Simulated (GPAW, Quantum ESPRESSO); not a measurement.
# Core-hole calculation of the O K edge in LiMnO2 (C2/m), part 3 of 3

What does one-electron theory with a core hole give for the O K edge of LiMnO2 (C2/m)?

GPAW 26.7.0; X-ray absorption from dipole matrix elements to empty bands, plane-wave PAW LDA+U.

So far. Step 5 (Spectrum with FCH, O atom 3): Main maxima below 24 eV (height): 0.2 eV (0.94), 2.8 eV (1.24) and 10.0 eV (2.23).  Step 5 (Spectrum with FCH, O atom 3): The hole costs E(hole) − E(ground) = 518.99 eV, and the lowest empty level of the hole cell on the spectrum's mesh lies at 6.20 eV, which puts the zero at 525.19 eV.

### 6. Excitation energy, O atom 3

Level of this step: plane-wave PAW DFT, LDA+U, self-consistent field (GPAW).

With the excited electron kept in the cell the system stays neutral, and the energy difference is an excitation energy by itself. In a small cell that electron takes up a good share of the lowest empty band, or all of one, which shifts the value from the true onset.

Changed against the first core-hole run: core hole to XCH, with the smearing that suits a partly filled band.

The input, scf.py:

```python
import numpy as np
from ase import Atoms
from ase.parallel import parprint, paropen
from gpaw import GPAW, PW, FermiDirac, Mixer, MixerDif, setup_paths
from gpaw.test import gen
setup_paths.insert(0, '.')
gen('O', name='fch1s', xcname='LDA', corehole=(1, 0, 1), write_xml=True)
from gpaw.mpi import world
world.barrier()

atoms = Atoms('Mn8O16Li8',
    cell=[[-0.35268205, 4.21481173, -4.80625565],
     [5.08805926, -1.40493724, -4.80625565],
     [-5.79342335, -1.40493724, -4.80625565]],
    scaled_positions=[[0, 0, 0],
     [0, 0.5, 0.5],
     [0.5, 0.25, 0.25],
     [0.5, 0.75, 0.75],
     [0.75, 0.875, 0.375],
     [0.75, 0.375, 0.875],
     [0.25, 0.125, 0.625],
     [0.25, 0.625, 0.125],
     [0.80844134, 0.15791713, 0.2674069],
     [0.80844134, 0.65791713, 0.7674069],
     [0.30844134, 0.40791713, 0.5174069],
     [0.30844134, 0.90791713, 0.0174069],
     [0.55844134, 0.53291713, 0.1424069],
     [0.55844134, 0.03291713, 0.6424069],
     [0.05844134, 0.78291713, 0.3924069],
     [0.05844134, 0.28291713, 0.8924069],
     [0.94155866, 0.21708287, 0.6075931],
     [0.94155866, 0.71708287, 0.1075931],
     [0.44155866, 0.46708287, 0.8575931],
     [0.44155866, 0.96708287, 0.3575931],
     [0.69155866, 0.59208287, 0.4825931],
     [0.69155866, 0.09208287, 0.9825931],
     [0.19155865, 0.84208287, 0.7325931],
     [0.19155865, 0.34208287, 0.2325931],
     [0.875, 0.9375, 0.6875],
     [0.875, 0.4375, 0.1875],
     [0.375, 0.1875, 0.9375],
     [0.375, 0.6875, 0.4375],
     [0.625, 0.8125, 0.0625],
     [0.625, 0.3125, 0.5625],
     [0.125, 0.0625, 0.3125],
     [0.125, 0.5625, 0.8125]],
    magmoms=[4.0, 4.0, 4.0, 4.0, -4.0, -4.0, -4.0, -4.0, 0.0, 0.0, 0.0, 0.0, 0.0, 0.0, 0.0, 0.0, 0.0, 0.0, 0.0, 0.0, 0.0, 0.0, 0.0, 0.0, 0.0, 0.0, 0.0, 0.0, 0.0, 0.0, 0.0, 0.0],
    pbc=True)
atoms.calc = calc = GPAW(legacy_gpaw=True, mode=PW(500, force_complex_dtype=True), xc='LDA', setups={'Mn': ':d,4', 8: 'fch1s'},
    kpts={'size': (3, 2, 2), 'gamma': True}, occupations=FermiDirac(0.04),
    charge=-1, mixer=MixerDif(0.05, 8, 50), maxiter=150,
    convergence={'density': 0.0001, 'eigenstates': 1e-6}, txt='scf.txt')
energy = atoms.get_potential_energy() + calc.get_reference_energy()
ef = calc.get_fermi_level()
out = dict(energy=energy, fermi=ef, forces=atoms.get_forces().tolist(), magmoms=atoms.get_magnetic_moments().tolist())
parprint(f'all-electron energy {energy:.4f} eV, Fermi level {ef:.4f} eV')
ev = np.array([[calc.get_eigenvalues(k, s) for k in range(len(calc.get_ibz_k_points()))] for s in range(calc.get_number_of_spins())])
out['homo'], out['lumo'], out['counts'] = ev[ev < ef].max(), ev[ev > ef].min(), sorted(set((ev < ef).sum((0, 2)).tolist()))
out['filled'] = (ev[:, 0] < ef).sum(1).tolist()
import json
with paropen('out.json', 'w') as f:
    json.dump(out, f)
```

Run with:

```bash
> OMP_NUM_THREADS=1 mpirun -n 4 gpaw python scf.py
```

Numbers of over 12 decimals in the logs are rounded to 6 here.

The program printed:

```text
Input parameters:
  charge: -1
  convergence: {density: 0.0001,
                eigenstates: 1e-06}
  kpts: {gamma: True,
         size: (3, 2, 2)}
  maxiter: 150
  mixer: {backend: pulay,
          beta: 0.05,
          method: difference,
          nmaxold: 8,
          weight: 50}
  mode: {ecut: 500.0,
         force_complex_dtype: True,
         name: pw}
  occupations: {fixmagmom: False,
                name: fermi-dirac,
                width: 0.04}
  setups: {8: fch1s,
           Mn: :d,4}

Initialize ...

[... PAW data sets ...]

Reference energy: -285136.508526  # eV

[...]
iter: 148  -263.040902   -3.28  -3.06    +0.9922
iter: 149  -262.974554   -4.05  -2.84    +0.9930
iter: 150  -262.966717c  -5.04  -2.94    +0.9890

Did not converge!

Here are some tips:

1) Make sure the geometry and spin-state is physically sound.
2) Use less aggressive density mixing.
3) Solve the eigenvalue problem more accurately at each scf-step.
4) Use a smoother distribution function for the occupation numbers.
5) Try adding more empty states.
6) Use enough k-points.
7) Don't let your structure optimization algorithm take too large steps.
8) Solve the Poisson equation more accurately.
9) Better initial guess for the wave functions.

See details here:

Errorcode: 42
```

No converged result was reached; the numbers in the log don't describe the system.

The iterations didn't settle within their limit, so this step gives no result.

### 7. With and without the hole

Both curves are counted from their own zero, so only the shift of weight within the empty states shows.

```
E (eV)  no hole   FCH
  -2.0     0.00  0.00
  -1.0     0.01  0.01
   0.0     1.11  0.85
   1.0     0.65  0.42
   2.0     1.32  1.10
   3.0     1.14  1.17
   4.0     0.10  0.18
   5.0     0.37  0.23
   6.0     0.86  1.29
   7.0     1.17  2.02
   8.0     1.40  2.03
   9.0     1.61  2.05
  10.0     2.23  2.23
  11.0     2.25  1.77
  12.0     1.54  1.07
  13.0     1.03  0.72
  14.0     0.82  0.61
  15.0     0.66  0.55
  16.0     0.51  0.48
  17.0     0.51  0.47
  18.0     0.52  0.48
  19.0     0.43  0.44
  20.0     0.35  0.38
  21.0     0.36  0.39
  22.0     0.41  0.47
  23.0     0.44  0.58
  24.0     0.46  0.66
  25.0     0.48  0.71
  26.0     0.55  0.81
  27.0     0.71  1.00
  28.0     0.90  1.23
  29.0     1.05  1.35
  30.0     1.09  1.33
  31.0     1.03  1.20
  32.0     0.91  1.03
```

With each curve scaled to its own mean, the area from −2 to 6 eV with the hole is 4.4 against 5.0, and the centre of weight from −1 to 20 eV moves by -0.2 eV (first and strongest maxima below 20 eV: 0.3 eV (1.33), 2.3 eV (1.41) and 10.5 eV (2.39) without the hole, 0.2 eV (0.94), 2.8 eV (1.24) and 10.0 eV (2.23) with it): the weight at the onset falls, probably as the absorber's own filled states drop away from the neighbours' empty ones and mix less with them.

### 8. Runs not followed above

These runs aren't followed: redraws of a spectrum that repeat one shown, runs with a planted fault or a state judged unsound, or a program's part that gave no sound spectrum.

| program | step | status | elapsed |
| --- | --- | --- | --- |
| Quantum ESPRESSO | ground state | timeout | 23 min |

### 9. Outcome

```yaml
absorber_and_edge: O K, atom 3 of the ground-state input (counted from 1)
surroundings: 2 Mn at 1.92 Å, 2 Li at 2.09 Å, 1 Li at 2.26 Å and 1 Mn at 2.33 Å (distorted octahedral, site symmetry m)
highest_intensity_below_16_ev: 10.0 eV above the zero, height 2.23
photon_energy_of_the_zero_spin_polarised_hole_raw: 525.2 eV (LDA puts this hole about 4 eV below PBE, itself good to a few eV)
```

In words: The O K edge of atom 3, with 2 Mn at 1.92 Å, 2 Li at 2.09 Å, 1 Li at 2.26 Å and 1 Mn at 2.33 Å (distorted octahedral, site symmetry m), has its highest intensity of the first 16 eV at 10.0 eV above the zero, near 535 eV in photon energy (LDA puts this hole about 4 eV below PBE, itself good to a few eV), 2.2 times the mean level of the first 20 eV (Gaussian full width 0.9 eV up to 4 eV, rising linearly to 3.5 eV at 25 eV). With each curve scaled to its own mean, the area from −2 to 6 eV with the hole is 4.4 against 5.0, and the centre of weight from −1 to 20 eV moves by -0.2 eV (first and strongest maxima below 20 eV: 0.3 eV (1.33), 2.3 eV (1.41) and 10.5 eV (2.39) without the hole, 0.2 eV (0.94), 2.8 eV (1.24) and 10.0 eV (2.23) with it): the weight at the onset falls, probably as the absorber's own filled states drop away from the neighbours' empty ones and mix less with them. At the O K edge of atom 3 polarisation matters most near 10.2 eV, where the curves differ by 1.5 on this scale. The same cell was also set up in Quantum ESPRESSO; that part failed, was judged unsound or used a data set known to give false states; its runs are listed without their results. The hole lies in one spin channel, while the script sums the empty states of both and takes the lower zero; where the two channels are split, this blurs and shifts the curve. The spins start antiferromagnetically in a simple order, which needn't be the measured one; gap and edge can depend on it. The holes are only 6.4 Å apart, so the shape is probably not converged with cell size; no larger cell was run here. The mesh is coarse (0.39 Å⁻¹ between points), so small maxima may be mesh ripples. The structure is a computed Materials Project entry and may be a hypothetical form.

[Banner, clock and machine lines of the logs are left out without a mark of their own.]

[Logs are printed without paths, hosts, clocks, repeated set-up lines and the standing remarks that a program may print on its own settings, such as how far it seeks lower states.]

[Hosts, paths, dates, database ids (printed as entryN), source tags and the programs' standing remarks are cut or masked in the printed files.]

[Lists of maxima count a maximum above −3 eV only where it reaches 4 % of the highest in the window and stands out from its surroundings by 2 % of it (1.5 % where it reaches 55 %); shoulders and weaker maxima are passed over, and of the rest the first, up to two pre-edge ones and the few strongest are named.]

[This study's Quantum ESPRESSO runs used version 7.5.]
